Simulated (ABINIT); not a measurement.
# BN (P6_3/mmc): G0W0 in ABINIT against the exchange cutoff

Aim: move the exchange cutoff of a G0W0 run on BN (P6_3/mmc) over a wide range.

Calculated with ABINIT 10.8.3; PBE and many-body steps on it, plane waves.

The database entry behind the starting cell differs from later determinations by our own check (about 0.3 % short, minor phase), so it need not match the best structure at ambient conditions.

## (1) Starting point

The structure is hexagonal, space group P6_3/mmc (No. 194). The conventional cell has a = 2.498 Å, b = 2.498 Å, c = 6.636 Å, α = 90.00°, β = 90.00°, γ = 120.00°. Nearest to B lie 3 N at 1.44 Å. N has 3 B at 1.44 Å nearest. Farther neighbours and most contacts between anions are not listed.

Coordinates:

```cif
data_structure
_symmetry_space_group_name_H-M 'P6_3/mmc'
_symmetry_Int_Tables_number 194
_cell_length_a 2.4982
_cell_length_b 2.4982
_cell_length_c 6.6357
_cell_angle_alpha 90.000
_cell_angle_beta 90.000
_cell_angle_gamma 120.000
_cell_volume 35.87
loop_
_atom_site_label
_atom_site_type_symbol
_atom_site_symmetry_multiplicity
_atom_site_Wyckoff_symbol
_atom_site_fract_x
_atom_site_fract_y
_atom_site_fract_z
_atom_site_occupancy
B1 B 2 c 0.33333 0.66667 0.25000 1
N1 N 2 d 0.33333 0.66667 0.75000 1
```

The cell and positions come from the Crystallography Open Database and are kept as given unless a step says otherwise.

## (2) Screening, 3×3×2 mesh, 22 bands, screening to 106.1 eV

This step: ABINIT 10.8.3; RPA screening on PBE, plane waves, norm-conserving pseudopotentials.

The RPA dielectric matrix is built and inverted for each q.

run.abi

```
acell 3*1.0 Angstrom
rprim 
  2.498240000029 -0.000000000007 0.000000000000
  -1.249120000009 2.163539304779 0.000000000000
  0.000000000000 0.000000000000 6.635700000000
ntypat 2
znucl 5 7
natom 4
typat 1 1 2 2
xred 
  0.333333333333 0.666666666667 0.250000000000
  0.666666666667 0.333333333333 0.750000000000
  0.333333333333 0.666666666667 0.750000000000
  0.666666666667 0.333333333333 0.250000000000
pp_dirpath "pseudos"
pseudos "B.upf, N.upf"
ecut 36
ngkpt 3 3 2
nshiftk 1
shiftk 0 0 0
kptopt 1
chksymbreak 0
istwfk *1
occopt 1
irdwfk 1
optdriver 3
nband 22
ecuteps 3.9
inclvkb 2
awtr 1
symchi 1
indata_prefix "in"
outdata_prefix "out"
tmpdata_prefix "tmp"
```

On the command line:

```
OMP_NUM_THREADS=1 mpirun -n 4 abinit run.abi > log
```

Output:

```text
.Version 10.8.3 of ABINIT. v10.8.2 released Aug 2026.

 Symmetries : space group P6_3/m m c (#194); Bravais hP (primitive hexag.)
[... echo of the input left out ...]
== DATASET  1 ==================================================================
-   mpi_nproc: 4, omp_nthreads: 1 (-1 if OMP is not activated)

--- !DatasetInfo
iteration_state: {dtset: 1, }
dimensions: {natom: 4, nkpt: 6, mband: 22, nsppol: 1, nspinor: 1, nspden: 1, mpw: 2505, }
cutoff_energies: {ecut:  36.0, pawecutdg:  -1.0, }
electrons: {nelect:   1.60000000E+01, charge:   0.00000000E+00, occopt:   1.00000000E+00, tsmear:   1.00000000E-02, }

 SCREENING: Calculation of the susceptibility and dielectric matrices

 Based on a program developped by R.W. Godby, V. Olevano, G. Onida, and L. Reining.
 Incorporated in ABINIT by V. Olevano, G.-M. Rignanese, and M. Torrent.
.Using double precision arithmetic ; gwpc =  8

[... cell and pseudopotentials left out ...]
--------------------------------------------------------------------------------

 ==== K-mesh for the wavefunctions ====
 Number of points in the irreducible wedge :     6
[... list of points left out ...]
 Together with 24 symmetry operations and time-reversal symmetry
 yields    18 points in the full Brillouin Zone.

 ==== Q-mesh for the screening function ====
 Number of points in the irreducible wedge :     6
[... list of points left out ...]
 Together with 24 symmetry operations and time-reversal symmetry
 yields    18 points in the full Brillouin Zone.

 setmesh: FFT mesh size selected  =    18x   18x   48
          total number of points  =        15552

 vcoul_init : cutoff-mode = AUXILIARY_FUNCTION
 q-points for optical limit:   1
     1)      0.000010    0.000020    0.000030

- screening: taking advantage of time-reversal symmetry
- Maximum band index for partially occupied states nbvw = 8
- Remaining bands to be divided among processors   nbcw = 14
- Number of bands treated by each node ~3

 Number of electrons calculated from density =   16.0000; Expected =   16.0000
 average of density, n =  0.066106
 r_s =    1.5342
 omega_plasma =   24.8013 [eV]

 calculating chi0 at frequencies [eV] :
  1    0.000000E+00    0.000000E+00
  2    0.000000E+00    2.480130E+01

--------------------------------------------------------------------------------
  q-point number  1        q = ( 0.000000, 0.000000, 0.000000) [r.l.u.]
--------------------------------------------------------------------------------
[... chi0 elements left out ...]
 For q-point:  0.000010 0.000020 0.000030
  dielectric constant =   4.7532
  dielectric constant without local fields =   5.0264

  Average fulfillment of the sum rule on Im[epsilon] for q-point    1 :     37.44  [%]
[... wings left out ...]
  q-point number  2        q = ( 0.333333, 0.000000, 0.000000) [r.l.u.]
--------------------------------------------------------------------------------
[... chi0 elements left out ...]
  Average fulfillment of the sum rule on Im[epsilon] for q-point    2 :     44.62  [%]

 [... 4 further q-points ...]
```

Wall time 2.3 s (4 MPI ranks of Arm Neoverse V2, shared host); peak memory 0.09 GiB; 9 s of CPU time.

This step gave:

```yaml
eps_infinity_with_local_fields_on_this_mesh_along_the_program_s_q_direction: 4.753
the_same_without_local_fields: 5.026
plasma_frequency: 24.80 eV
plane_waves_in_the_screening_matrix: 83
```

Local fields lower ε∞ by 5 %. On a Γ-centred mesh this coarse the value itself is usually too large, while a short band sum pulls it down.

## (3) 3.6 Ha

This step: G0W0 on PBE, plane waves, norm-conserving pseudopotentials.

run.abi, as its differences from that of step 2:

```diff
@@ -25,8 +25,17 @@
 irdwfk 1
-optdriver 3
+optdriver 4
 nband 22
+gwcalctyp 0
+ecutsigx 3.6
+symsigma 1
+nkptgw 2
+kptgw 
+  0.3333333333 0.3333333333 0.5000000000
+  0.0000000000 0.0000000000 0.0000000000
+bdgw 
+  7 10
+  7 10
 ecuteps 3.9
-inclvkb 2
-awtr 1
-symchi 1
+irdscr 1
+ppmodel 1
 indata_prefix "in"
```

Output:

```text
.Version 10.8.3 of ABINIT. v10.8.2 released Aug 2026.

 Symmetries : space group P6_3/m m c (#194); Bravais hP (primitive hexag.)
[... echo of the input left out ...]
== DATASET  1 ==================================================================
-   mpi_nproc: 4, omp_nthreads: 1 (-1 if OMP is not activated)

--- !DatasetInfo
iteration_state: {dtset: 1, }
dimensions: {natom: 4, nkpt: 6, mband: 22, nsppol: 1, nspinor: 1, nspden: 1, mpw: 2505, }
cutoff_energies: {ecut:  36.0, pawecutdg:  -1.0, }
electrons: {nelect:   1.60000000E+01, charge:   0.00000000E+00, occopt:   1.00000000E+00, tsmear:   1.00000000E-02, }

 SIGMA: Calculation of the GW corrections

 Based on a program developped by R.W. Godby, V. Olevano, G. Onida, and L. Reining.
 Incorporated in ABINIT by V. Olevano, G.-M. Rignanese, and M. Torrent.
.Using double precision arithmetic ; gwpc =  8

[... cell and pseudopotentials left out ...]
--------------------------------------------------------------------------------

 ==== K-mesh for the wavefunctions ====
 Number of points in the irreducible wedge :     6
[... list of points left out ...]
 Together with 24 symmetry operations and time-reversal symmetry
 yields    18 points in the full Brillouin Zone.

 ==== Q-mesh for screening function ====
 Number of points in the irreducible wedge :     6
[... list of points left out ...]
 Together with 24 symmetry operations and time-reversal symmetry
 yields    18 points in the full Brillouin Zone.

 vcoul_init : cutoff-mode = AUXILIARY_FUNCTION
 q-points for optical limit:   1
     1)      0.000010    0.000020    0.000030
 setmesh: FFT mesh size selected  =    18x   18x   48
          total number of points  =        15552

 Number of electrons calculated from density =   16.0000; Expected =   16.0000
 average of density, n =  0.066106
 r_s =    1.5342
 omega_plasma =   24.8013 [eV]

 === KS Band Gaps ===
  >>>> For spin  1
   Minimum direct gap =   4.6865 [eV], located at k-point      :   0.3333  0.3333  0.5000
   Fundamental gap    =   4.6865 [eV], Top of valence bands at :   0.3333  0.3333  0.5000
                                       Bottom of conduction at :   0.3333  0.3333  0.5000
 SIGMA fundamental parameters:
 PLASMON POLE MODEL  1
 number of plane-waves for SigmaX                   71
 number of plane-waves for SigmaC and W             71
 number of plane-waves for wavefunctions          2481
 number of bands                                    22
 number of independent spin polarizations            1
 number of spinorial components                      1
 number of k-points in IBZ                           6
 number of q-points in IBZ                           6
 number of symmetry operations                      24
 number of k-points in BZ                           18
 number of q-points in BZ                           18
 number of frequencies for dSigma/dE                 9
 frequency step for dSigma/dE [eV]                0.25
 number of omega for Sigma on real axis              0
 max omega for Sigma on real axis  [eV]           0.00
 zcut for avoiding poles [eV]                     0.10

 EPSILON^-1 parameters (SCR file):
 dimension of the eps^-1 matrix on file             83
 dimension of the eps^-1 matrix used                71
 number of plane-waves for wavefunctions          2481
 number of bands                                    22
 number of q-points in IBZ                           6
 number of frequencies                               2
 number of real frequencies                          1
 number of imag frequencies                          1

 matrix elements of self-energy operator (all in [eV])

 Perturbative Calculation

--- !SelfEnergy_ee
iteration_state: {dtset: 1, }
kpoint     : [   0.333,    0.333,    0.500, ]
spin       : 1
KS_gap     :    4.686
QP_gap     :    5.410
Delta_QP_KS:    0.724
data: !SigmaeeData |
     Band     E0 <VxcDFT>   SigX SigC(E0)      Z dSigC/dE  Sig(E)    E-E0       E
        7   2.846 -16.653 -17.979   3.208   0.822  -0.216 -15.106   1.547   4.394
        8   2.846 -16.653 -17.979   3.208   0.822  -0.216 -15.106   1.547   4.394
        9   7.533 -10.898  -5.093  -3.122   0.846  -0.181  -8.626   2.271   9.804
       10   7.533 -10.898  -5.093  -3.122   0.846  -0.181  -8.626   2.271   9.804

--- !SelfEnergy_ee
iteration_state: {dtset: 1, }
kpoint     : [   0.000,    0.000,    0.000, ]
spin       : 1
KS_gap     :    6.597
QP_gap     :    6.338
Delta_QP_KS:   -0.259
data: !SigmaeeData |
     Band     E0 <VxcDFT>   SigX SigC(E0)      Z dSigC/dE  Sig(E)    E-E0       E
        7   1.549 -18.475 -20.404   4.062   0.825  -0.212 -16.714   1.761   3.310
        8   1.549 -18.475 -20.404   4.062   0.825  -0.212 -16.714   1.761   3.310
        9   8.146  -8.633  -4.003  -2.900   0.869  -0.151  -7.130   1.503   9.648
       10  13.178 -13.714  -5.568  -3.475   0.819  -0.220  -9.886   3.828  17.006

== END DATASET(S) ==============================================================
================================================================================

 -outvars: echo values of variables after computation  --------
           etotal      0.0000000000E+00
            nband          22
             nkpt           6
          spgroup         194
 [... the other variables as echoed above ...]

 Calculation completed.
```

The job ended after 2 s (4 MPI ranks; peak memory 0.09 GiB; 7.8 s of CPU time).

This step gave:

* G0W0 gap on the points computed: 5.254 eV
* starting gap on the mesh: 4.686 eV
* k of the valence top: 0.3333, 0.3333, 0.5
* k of the conduction bottom: 0, 0, 0
* Z at the valence top: 0.822
* Z at the conduction bottom: 0.869
* least direct G0W0 gap on the computed points: 5.41 eV

## (4) 7.2 Ha

run.abi, as its differences from that of step 3:

```diff
@@ -28,3 +28,3 @@
 gwcalctyp 0
-ecutsigx 3.6
+ecutsigx 7.2
 symsigma 1
```

Output:

```text
.Version 10.8.3 of ABINIT. v10.8.2 released Aug 2026.

 Symmetries : space group P6_3/m m c (#194); Bravais hP (primitive hexag.)
[... echo of the input left out ...]
== DATASET  1 ==================================================================
-   mpi_nproc: 4, omp_nthreads: 1 (-1 if OMP is not activated)

--- !DatasetInfo
iteration_state: {dtset: 1, }
dimensions: {natom: 4, nkpt: 6, mband: 22, nsppol: 1, nspinor: 1, nspden: 1, mpw: 2505, }
cutoff_energies: {ecut:  36.0, pawecutdg:  -1.0, }
electrons: {nelect:   1.60000000E+01, charge:   0.00000000E+00, occopt:   1.00000000E+00, tsmear:   1.00000000E-02, }

 SIGMA: Calculation of the GW corrections

 Based on a program developped by R.W. Godby, V. Olevano, G. Onida, and L. Reining.
 Incorporated in ABINIT by V. Olevano, G.-M. Rignanese, and M. Torrent.
.Using double precision arithmetic ; gwpc =  8

[... cell and pseudopotentials left out ...]
--------------------------------------------------------------------------------

 ==== K-mesh for the wavefunctions ====
 Number of points in the irreducible wedge :     6
[... list of points left out ...]
 Together with 24 symmetry operations and time-reversal symmetry
 yields    18 points in the full Brillouin Zone.

 ==== Q-mesh for screening function ====
 Number of points in the irreducible wedge :     6
[... list of points left out ...]
 Together with 24 symmetry operations and time-reversal symmetry
 yields    18 points in the full Brillouin Zone.

 vcoul_init : cutoff-mode = AUXILIARY_FUNCTION
 q-points for optical limit:   1
     1)      0.000010    0.000020    0.000030
 setmesh: FFT mesh size selected  =    15x   15x   50
          total number of points  =        11250

 Number of electrons calculated from density =   16.0000; Expected =   16.0000
[...]
number of omega for Sigma on real axis              0
 max omega for Sigma on real axis  [eV]           0.00
 zcut for avoiding poles [eV]                     0.10

 EPSILON^-1 parameters (SCR file):
 dimension of the eps^-1 matrix on file             83
 dimension of the eps^-1 matrix used                83
 number of plane-waves for wavefunctions          2481
 number of bands                                    22
 number of q-points in IBZ                           6
 number of frequencies                               2
 number of real frequencies                          1
 number of imag frequencies                          1

 matrix elements of self-energy operator (all in [eV])

 Perturbative Calculation

--- !SelfEnergy_ee
iteration_state: {dtset: 1, }
kpoint     : [   0.333,    0.333,    0.500, ]
spin       : 1
KS_gap     :    4.686
QP_gap     :    6.075
Delta_QP_KS:    1.388
data: !SigmaeeData |
     Band     E0 <VxcDFT>   SigX SigC(E0)      Z dSigC/dE  Sig(E)    E-E0       E
        7   2.846 -16.653 -19.049   3.239   0.819  -0.221 -15.963   0.691   3.537
        8   2.846 -16.653 -19.049   3.239   0.819  -0.221 -15.963   0.691   3.537
        9   7.533 -10.898  -5.301  -3.139   0.846  -0.182  -8.818   2.079   9.612
[...]
--- !SelfEnergy_ee
iteration_state: {dtset: 1, }
kpoint     : [   0.000,    0.000,    0.000, ]
spin       : 1
KS_gap     :    6.597
QP_gap     :    7.234
Delta_QP_KS:    0.638
data: !SigmaeeData |
     Band     E0 <VxcDFT>   SigX SigC(E0)      Z dSigC/dE  Sig(E)    E-E0       E
[...]
9   8.146  -8.633  -4.431  -2.893   0.868  -0.152  -7.497   1.136   9.282
       10  13.178 -13.714  -6.679  -3.493   0.817  -0.224 -10.821   2.894  16.072

== END DATASET(S) ==============================================================
================================================================================

 -outvars: echo values of variables after computation  --------
           etotal      0.0000000000E+00
            nband          22
             nkpt           6
          spgroup         194
 [... the other variables as echoed above ...]

 Calculation completed.
```

It took 2.1 s on 4 MPI ranks; peak memory 0.09 GiB; 7.9 s of CPU time.

Numbers from this step:

```
G0W0 gap on the points computed              : 5.745 eV
starting gap on the mesh                     : 4.686 eV
k of the valence top                         : 0.3333, 0.3333, 0.5
k of the conduction bottom                   : 0, 0, 0
Z at the valence top                         : 0.819
Z at the conduction bottom                   : 0.868
least direct G0W0 gap on the computed points : 6.075 eV
```

(Continued in part 2 of 2.)

[Paths, hosts, dates, memory and timing lines, banners, echoed tables and standing remarks are left out of the program output.]

[Logs are printed without paths, hosts, clocks, repeated set-up lines and the standing remarks that a program may print on its own settings, such as how far it seeks lower states.]

[Runs of the session that timed out or met a known fault of the program may be left out.]

[Hosts, paths, dates, database ids (printed as entryN), source tags and the programs' standing remarks are cut or masked in the printed files.]

[G0W0 gaps are taken among the corrected bands and points alone; a level outside them can change the order at an edge.]

[Where the unnamed code stands beside ABINIT at settings called matched, ABINIT's density can come from a denser mesh and the files from another edition; pairs whose starting gaps differed by over 0.03 eV were left out, so agreement reads better than it is.]
